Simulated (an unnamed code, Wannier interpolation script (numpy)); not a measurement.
## Cs: Hall response under strain

Aim: follow the Hall conductivities of Cs as the cell is strained.

Main program and level: unnamed code; PBEsol, plane waves, spinors with spin–orbit coupling; Wannier interpolation.

**1. Set-up**

It takes space group Im-3m (No. 229, cubic). Conventional cell: a = 6.067 Å, b = 6.067 Å, c = 6.067 Å, α = 90.00°, β = 90.00°, γ = 90.00°.

The cell is taken from the Crystallography Open Database. 

**2. Self-consistent run, the unnamed code**

A spin Hall current needs spin–orbit coupling here, so the states are spinors from the start. The run fixes the density and the energy scale for the windows of the Wannier step. A path through the zone is solved too, as a test for the model.

Input file input.yaml:

```yaml
crystal:
  lattice:
    - [-3.0335, 3.0335, 3.0335]
    - [3.0335, -3.0335, 3.0335]
    - [3.0335, 3.0335, -3.0335]
  atoms:
    - { symbol: Cs, position: [0.0, 0.0, 0.0] }
kpoints:
  mp_grid: { grid: [5, 5, 5] }
  band_path:
    path:
      - [0.0, 0.0, 0.0]
      - [0.5, -0.5, 0.5]
      - [0.0, 0.0, 0.5]
      - [0.0, 0.0, 0.0]
      - [0.25, 0.25, 0.25]
      - [0.5, -0.5, 0.5]
    npoints: 15
scf:
  occupations: { method: fermi_dirac, width: 0.05 }
  n_extra_bands: 9
  max_iter: 120
hamiltonian:
  xc: pbesol
magnetization:
  noncollinear: true
  spin_orbit: true
output:
  write_bands: true
  eigenvalues: true
checkpoint:
  write: ck
```

Run with:

```sh
> dft run input.yaml --threads 2 --pin off --max-ram 5120MiB --backend cpu --events-out ev --progress --plain --runs-dir out
```

Numbers of over 12 decimals in the logs are rounded to 6 here.

The log of the run:

```text
scf.n_extra_bands = 9 over 9 filled bands (N_el = 9.0): the run solves 18 bands
Engine: dft, aarch64-unknown-linux-gnu
Pseudopotentials: kind: paw_fr
Pseudopotential: Cs, paw_fr, valence charge 9, recommended cutoff 420 eV (normal), Cs.paw#standard-fr
Functional definition: PBEsol
  exchange = pbesol_x
  correlation = pbesol_c
[...]
k-point 0: bands = [... 5 lower, -7.7620, -7.7620, -7.7620, 0.5577, 0.5577, 4.7734, 4.7734, 4.7734, ... 5 higher]
  k-point 1: bands = [... 5 lower, -7.8079, -7.7711, -7.7711, 0.9964, 0.9964, 4.2604, 4.2604, 4.4012, ... 5 higher]
  k-point 2: bands = [... 5 lower, -7.8783, -7.7855, -7.7855, 2.0028, 2.0028, 3.3739, 3.3739, 3.9767, ... 5 higher]
  k-point 9: bands = [... 5 lower, -7.8806, -7.8731, -7.8731, 2.8399, 2.8399, 3.0528, 3.0528, 4.8337, ... 5 higher]
[key lines of the parts left out:]
SCF converged after 6 iterations
Magnetization: |M| = 0.0000 μB,  M = (+0.0000, +0.0000, +0.0000) μB
Free energy (F): -5589.976188 eV
Fermi energy:    2.321854 eV
```

The job ended after 8.4 s (2 threads of Arm Neoverse V2, shared host; peak memory 0.43 GiB; 16 s of CPU time).

Read from the output:

```yaml
fermi_energy: 2.322 eV
```

The run, held to time reversal, converged; its Fermi energy lies at 2.32 eV on this program's zero.

**3. The Wannier set**

The dense sums are done on a tight-binding model made from this coarse mesh. The frozen window covers the Fermi energy, where the model has to be best; the outer window reaches high to give the trial orbitals states to project on.

Trial orbitals: Cs 6s and Cs 6p (8 spinor functions). The windows are counted from the Fermi energy of the run before: outer to 23.0 eV above it, frozen to 1.7 eV.

input.yaml, the sections that differ from step 2:

```yaml
kpoints:
  mp_grid: { grid: [5, 5, 5] }
checkpoint:
  read: ck
output:
  wannier:
    kmesh: [3, 3, 3]
    projections: [{ species: Cs, l: s, shell: 6 }, { species: Cs, l: p, shell: 6 }]
    seedname: w
    disentanglement: { window: [0.41, 25.32], frozen_window: [0.41, 4.06] }
# crystal, scf, hamiltonian, magnetization: as in step 2
```

The log of the run:

```text
Cs: the file doesn't list 6p, so it is added from the neutral free atom; the dataset's partial waves leave at most 4.1e-4 of an orbital's norm unspanned inside its sphere
[...]
Crystal: 1 atoms, lattice volume = 111.659 Å³
Basis set: ecut = 420 eV, 2171 PW (Γ)
Bands: 18, of which v1, the nominal top of the filled ones, is band 9 counted from 1 (8 counted from 0)
[...]
k-point 0: bands = [... 5 lower, -7.7620, -7.7620, -7.7620, 0.5577, 0.5577, 4.7734, 4.7734, 4.7734, ... 5 higher]
  k-point 1: bands = [... 5 lower, -7.8079, -7.7711, -7.7711, 0.9964, 0.9964, 4.2604, 4.2604, 4.4012, ... 5 higher]
  k-point 2: bands = [... 5 lower, -7.8783, -7.7855, -7.7855, 2.0028, 2.0028, 3.3739, 3.3739, 3.9767, ... 5 higher]
  k-point 9: bands = [... 5 lower, -7.8806, -7.8731, -7.8731, 2.8399, 2.8399, 3.0528, 3.0528, 4.8337, ... 5 higher]
[key lines of the parts left out:]
SCF converged after 2 iterations
Magnetization: |M| = 0.0000 μB,  M = (+0.0000, +0.0000, +0.0000) μB
Free energy (F): -5589.976188 eV
Fermi energy:    2.321855 eV
```

Elapsed: 34 s, on 2 threads; peak memory 0.61 GiB; 64 s of CPU time.

The run wrote the overlaps, projections and energies for the next step.

**4. Sums over the zone**

The spin Berry curvature peaks sharply where spin–orbit coupling splits states near the Fermi energy, so the sum is repeated on finer meshes, and a temperature smooths the occupation step.

A script picks the subspace from the projections, lowers the spread by a short descent, and takes spin and orbital operators from the orthonormalised projections. Pairs of states closer than 0.02 eV are damped in the spin and orbital sums (the key broadening serves the optics alone). Meshes are rounded to multiples of the Wannier mesh, and the results are averaged over the point group, which imposes its zeros and equalities. The tops of the windows are set anew from the energies on the Wannier mesh. 

Input file berry.in:

```
seed = w
model = projections
fermi_energy = 2.32185
temperature = 300
threads = 2
electrons = 1
meshes = 24 24 24  48 48 48  72 72 72
reduce_mesh = true
outer_window = 0.41 24.49
frozen_window = 0.41 4.67
subspace_iterations = 15
spread_steps = 150
start = atomic
broadening = 0.1
bands_file = bands.tsv
path = 0 0 0  0.5 -0.5 0.5  -0 0 0.5  0 0 0  0.25 0.25 0.25  0.5 -0.5 0.5
check_window = 1.5
```

Run with:

```sh
> python berry.py berry.in
```

The log of the run:

```text
Wannier interpolation of Berry-phase quantities

 bands 100, functions 8, k-points 27 (3 3 3), neighbours 12
 states in the outer window: 78 to 86; frozen: 2 to 6
 subspace: Omega_I = 35.5761 A^2 after 15 iterations; least singular value of the projections 9.09e-09; spread descent 150 steps; share on the trial orbitals 0.6617
 total spread 61.1942 A^2
   n      centre (A)                     spread (A^2)
   1   -0.4079   -0.1716    0.4359     9.8672
   2    0.5939   -0.2989   -0.4774     9.5023
   3    0.2212    0.1942   -3.0132     6.2714
   4   -0.1162    0.2276    2.9281     6.3065
   5    2.8790    0.2862   -0.2103     6.4985
   6   -2.8844    0.0145   -0.0564     6.7429
[...]
sums are averaged over 96 operations of the point group (48 with time reversal)
 Fermi level of the model for 1 electrons at 300 K: 1.9662 eV (-356 meV from the typed one)

 bands on the path within 1.5 eV of the Fermi level: miss against the run's own, r.m.s. 218.4 meV, largest 913 meV (514 levels)
 model ready after 2 s

 anomalous Hall conductivity at the Fermi level (S/cm)
   mesh            T = 0: yz          zx          xy    |  T: yz          zx          xy       seconds   points summed
   24   24   24          0.0         0.0         0.0  |         0.0         0.0         0.0       1.1     13824
   48   48   48          0.0         0.0         0.0  |         0.0         0.0         0.0       0.4      3915
   72   72   72          0.0         0.0         0.0  |         0.0         0.0         0.0       0.9     11151
 mesh 24 24 24: spin Hall z:xy x:yz y:zx      23.6      23.6      23.6; orbital      -3.0      -3.0      -3.0; Nernst   0.000   0.000   0.000
 mesh 48 48 48: spin Hall z:xy x:yz y:zx      34.8      34.8      34.8; orbital       8.5       8.5       8.5; Nernst   0.000   0.000   0.000
 mesh 72 72 72: spin Hall z:xy x:yz y:zx      39.3      39.3      39.3; orbital       9.7       9.7       9.7; Nernst   0.000   0.000   0.000
 largest part removed by the averaging on the shifted mesh 24 24 24 (noise of model and mesh): ahc 36, shc 181, ohc 90

 at the Fermi level, T = 300 K: states below 0.999, density of states 1.255 /eV a cell
[...]
plasma energies xx yy zz (eV):    3.039    3.039    3.039
[...]
spin Hall conductivity ((hbar/e) S/cm); rows current, columns field
   x         0.0        0.0        0.0
             0.0        0.0       39.3
             0.0      -39.3        0.0
   y         0.0        0.0      -39.3
             0.0        0.0        0.0
            39.3        0.0        0.0
   z         0.0       39.3        0.0
           -39.3        0.0        0.0
             0.0        0.0        0.0
 orbital (atom-centred) Hall conductivity ((hbar/e) S/cm); rows current, columns field
   x         0.0        0.0        0.0
             0.0        0.0        9.7
             0.0       -9.7        0.0
   y         0.0        0.0       -9.7
             0.0        0.0        0.0
             9.7        0.0        0.0
   z         0.0        9.7        0.0
            -9.7        0.0        0.0
             0.0        0.0        0.0
[...]
done after 5 s
```

The job ended after 5.1 s (2 threads; peak memory 0.29 GiB; 7.4 s of CPU time).

The model misses the run's bands near the Fermi energy by more than 50 meV r.m.s. or 400 meV, so its sums are not taken as properties.

Read from the output:

```yaml
least_singular_value_of_the_projections: 9.09e-9
miss_along_the_path_near_the_fermi_energy_r_m_s: 0.2184 eV
miss_along_the_path_near_the_fermi_energy_largest: 0.9130 eV
```

**5. The state with spin–orbit coupling, the unnamed code**

The cell is changed (volume strain +0.060, counted from the unstrained cell), and the chain is run anew.

The cell differs from the one that the last finished run ended in (a 5.254 → 5.357 Å, b 5.254 → 5.357 Å, c 5.254 → 5.357 Å).

input.yaml, the sections that differ from step 3:

```yaml
crystal:
  lattice:
    - [-3.0929955, 3.0929955, 3.0929955]
    - [3.0929955, -3.0929955, 3.0929955]
    - [3.0929955, 3.0929955, -3.0929955]
  atoms:
    - { symbol: Cs, position: [0.0, 0.0, 0.0] }
kpoints:
  mp_grid: { grid: [5, 5, 5] }
  band_path:
    path:
      - [0.0, 0.0, 0.0]
      - [0.5, -0.5, 0.5]
      - [0.0, 0.0, 0.5]
      - [0.0, 0.0, 0.0]
      - [0.25, 0.25, 0.25]
      - [0.5, -0.5, 0.5]
    npoints: 15
output:
  write_bands: true
  eigenvalues: true
checkpoint:
  write: ck
# scf, hamiltonian, magnetization: as in step 3
```

Run with:

```sh
> dft run input.yaml --threads 2 --pin off --max-ram 5120MiB --backend cpu --events-out ev --progress --plain --runs-dir out
```

The log of the run:

```text
[...]
Crystal: 1 atoms, lattice volume = 118.358 Å³
Basis set: ecut = 420 eV, 2315 PW (Γ)
Bands: 18, of which v1, the nominal top of the filled ones, is band 9 counted from 1 (8 counted from 0)
Symmetry: 48 space group operations + 48 with time reversal
[...]
k-points: 10 of 125
Projection manifold: j_resolved (fully-relativistic pseudo-atomic orbitals)
[...]
k-point 0: bands = [... 5 lower, -8.0512, -8.0512, -8.0512, 0.3745, 0.3745, 4.4952, 4.4952, 4.4952, ... 5 higher]
  k-point 1: bands = [... 5 lower, -8.0888, -8.0587, -8.0587, 0.7896, 0.7896, 3.9989, 3.9989, 4.1420, ... 5 higher]
  k-point 2: bands = [... 5 lower, -8.1469, -8.0706, -8.0706, 1.7689, 1.7689, 3.0991, 3.0991, 3.7367, ... 5 higher]
  k-point 9: bands = [... 5 lower, -8.1492, -8.1433, -8.1433, 2.6175, 2.6175, 2.8527, 2.8527, 4.4862, ... 5 higher]
[key lines of the parts left out:]
SCF converged after 6 iterations
Magnetization: |M| = 0.0000 μB,  M = (+0.0000, +0.0000, +0.0000) μB
Free energy (F): -5589.971004 eV
Fermi energy:    2.072574 eV
```

It took 8.8 s on 2 threads; peak memory 0.44 GiB.

This step gave:

- Fermi energy: 2.073 eV

The run, held to time reversal, converged; its Fermi energy lies at 2.07 eV on this program's zero.

**6. Wannier functions**

The Wannier step is made anew for this run.

Trial orbitals: Cs 6s and Cs 6p (8 spinor functions). The windows are counted from the Fermi energy of the run before: outer to 23.0 eV above it, frozen to 1.7 eV.

input.yaml, the sections that differ from step 5:

```yaml
kpoints:
  mp_grid: { grid: [5, 5, 5] }
checkpoint:
  read: ck
output:
  wannier:
    kmesh: [3, 3, 3]
    projections: [{ species: Cs, l: s, shell: 6 }, { species: Cs, l: p, shell: 6 }]
    seedname: w
    disentanglement: { window: [0.22, 25.07], frozen_window: [0.22, 3.78] }
# crystal, scf, hamiltonian, magnetization: as in step 5
```

The log of the run:

```text
[...]
Crystal: 1 atoms, lattice volume = 118.358 Å³
Basis set: ecut = 420 eV, 2315 PW (Γ)
Bands: 18, of which v1, the nominal top of the filled ones, is band 9 counted from 1 (8 counted from 0)
Symmetry: 48 space group operations + 48 with time reversal
[...]
k-points: 10 of 125
Projection manifold: j_resolved (fully-relativistic pseudo-atomic orbitals)
[...]
k-point 0: bands = [... 5 lower, -8.0512, -8.0512, -8.0512, 0.3745, 0.3745, 4.4952, 4.4952, 4.4952, ... 5 higher]
  k-point 1: bands = [... 5 lower, -8.0888, -8.0587, -8.0587, 0.7896, 0.7896, 3.9989, 3.9989, 4.1420, ... 5 higher]
  k-point 2: bands = [... 5 lower, -8.1469, -8.0706, -8.0706, 1.7689, 1.7689, 3.0991, 3.0991, 3.7367, ... 5 higher]
  k-point 9: bands = [... 5 lower, -8.1492, -8.1433, -8.1433, 2.6175, 2.6175, 2.8527, 2.8527, 4.4862, ... 5 higher]
[key lines of the parts left out:]
SCF converged after 2 iterations
Magnetization: |M| = 0.0000 μB,  M = (+0.0000, +0.0000, +0.0000) μB
Free energy (F): -5589.971004 eV
Fermi energy:    2.072574 eV
```

Elapsed: 35 s, on 2 threads; peak memory 0.62 GiB.

The run wrote the overlaps, projections and energies for the next step.

**7. Interpolation on dense meshes**

The script again builds its own model from the overlaps and sums it.

Input file berry.in:

```
seed = w
model = projections
fermi_energy = 2.07257
temperature = 300
threads = 2
electrons = 1
meshes = 21 21 21  48 48 48  72 72 72
reduce_mesh = true
outer_window = 0.22 23.51
frozen_window = 0.22 4.35
subspace_iterations = 15
spread_steps = 150
start = atomic
broadening = 0.05
bands_file = bands.tsv
path = 0 0 0  0.5 -0.5 0.5  -0 0 0.5  0 0 0  0.25 0.25 0.25  0.5 -0.5 0.5
check_window = 1.5
```

Run with:

```sh
> python berry.py berry.in
```

The log of the run:

```text
Wannier interpolation of Berry-phase quantities

 bands 100, functions 8, k-points 27 (3 3 3), neighbours 12
 states in the outer window: 78 to 86; frozen: 2 to 6
 subspace: Omega_I = 32.4809 A^2 after 15 iterations; least singular value of the projections 2.17e-10; spread descent 150 steps; share on the trial orbitals 0.6796
 total spread 44.6547 A^2
   n      centre (A)                     spread (A^2)
   1    1.4641   -1.6529   -1.4932     5.5072
   2   -1.5244   -1.5827    1.5422     5.6107
   3   -1.4848   -1.5661    1.5765     5.6994
   4   -1.5368   -1.5705   -1.5584     5.6053
   5   -1.4835    1.5885   -1.5632     5.6371
   6    1.5493   -1.5047    1.5825     5.5583
[...]
sums are averaged over 96 operations of the point group (48 with time reversal)
 Fermi level of the model for 1 electrons at 300 K: 1.7380 eV (-335 meV from the typed one)

 bands on the path within 1.5 eV of the Fermi level: miss against the run's own, r.m.s. 677.5 meV, largest 2401 meV (458 levels)
 model ready after 2 s

 anomalous Hall conductivity at the Fermi level (S/cm)
   mesh            T = 0: yz          zx          xy    |  T: yz          zx          xy       seconds   points summed
   21   21   21          0.0         0.0         0.0  |         0.0         0.0         0.0       0.8      9261
   48   48   48          0.0         0.0         0.0  |         0.0         0.0         0.0       0.4      3915
   72   72   72          0.0         0.0         0.0  |         0.0         0.0         0.0       1.0     11151
 mesh 21 21 21: spin Hall z:xy x:yz y:zx      19.4      19.4      19.4; orbital      -1.9      -1.9      -1.9; Nernst   0.000   0.000   0.000
 mesh 48 48 48: spin Hall z:xy x:yz y:zx       7.7       7.7       7.7; orbital     -17.2     -17.2     -17.2; Nernst   0.000   0.000   0.000
 mesh 72 72 72: spin Hall z:xy x:yz y:zx       3.8       3.8       3.8; orbital     -17.1     -17.1     -17.1; Nernst   0.000   0.000   0.000
 largest part removed by the averaging on the shifted mesh 21 21 21 (noise of model and mesh): ahc 36, shc 73, ohc 29

 at the Fermi level, T = 300 K: states below 1.001, density of states 1.409 /eV a cell
[...]
plasma energies xx yy zz (eV):    3.817    3.817    3.817
[...]
spin Hall conductivity ((hbar/e) S/cm); rows current, columns field
   x         0.0        0.0        0.0
             0.0        0.0        3.8
             0.0       -3.8        0.0
   y         0.0        0.0       -3.8
             0.0        0.0        0.0
             3.8        0.0        0.0
   z         0.0        3.8        0.0
            -3.8        0.0        0.0
             0.0        0.0        0.0
 orbital (atom-centred) Hall conductivity ((hbar/e) S/cm); rows current, columns field
   x         0.0        0.0        0.0
             0.0        0.0      -17.1
             0.0       17.1        0.0
   y         0.0        0.0       17.1
             0.0        0.0        0.0
           -17.1        0.0        0.0
   z         0.0      -17.1        0.0
            17.1        0.0        0.0
             0.0        0.0        0.0
[...]
done after 5 s
```

The job ended after 4.8 s (2 threads; peak memory 0.29 GiB).

The model misses the run's bands near the Fermi energy by more than 50 meV r.m.s. or 400 meV, so its sums are not taken as properties.

Numbers from this step:

```
least singular value of the projections            : 2.17e-10
miss along the path near the Fermi energy, r.m.s.  : 0.6775 eV
miss along the path near the Fermi energy, largest : 2.401 eV
```

[end of part 1 of 2]

[Logs and program files are shortened in this print: banners, set-up blocks, solver, clock and traceback lines can be left out without a mark of their own.]

[Logs are printed without paths, hosts, clocks, repeated set-up lines and the standing remarks that a program may print on its own settings, such as how far it seeks lower states.]

[Hosts, paths, dates, database ids (printed as entryN), source tags and the programs' standing remarks are cut or masked in the printed files.]

[Where a cell is said to come from a database of computed structures, the database is the Materials Project.]

[Lattice constants of own cells that a recipe calls measured were typed without a cited source.]
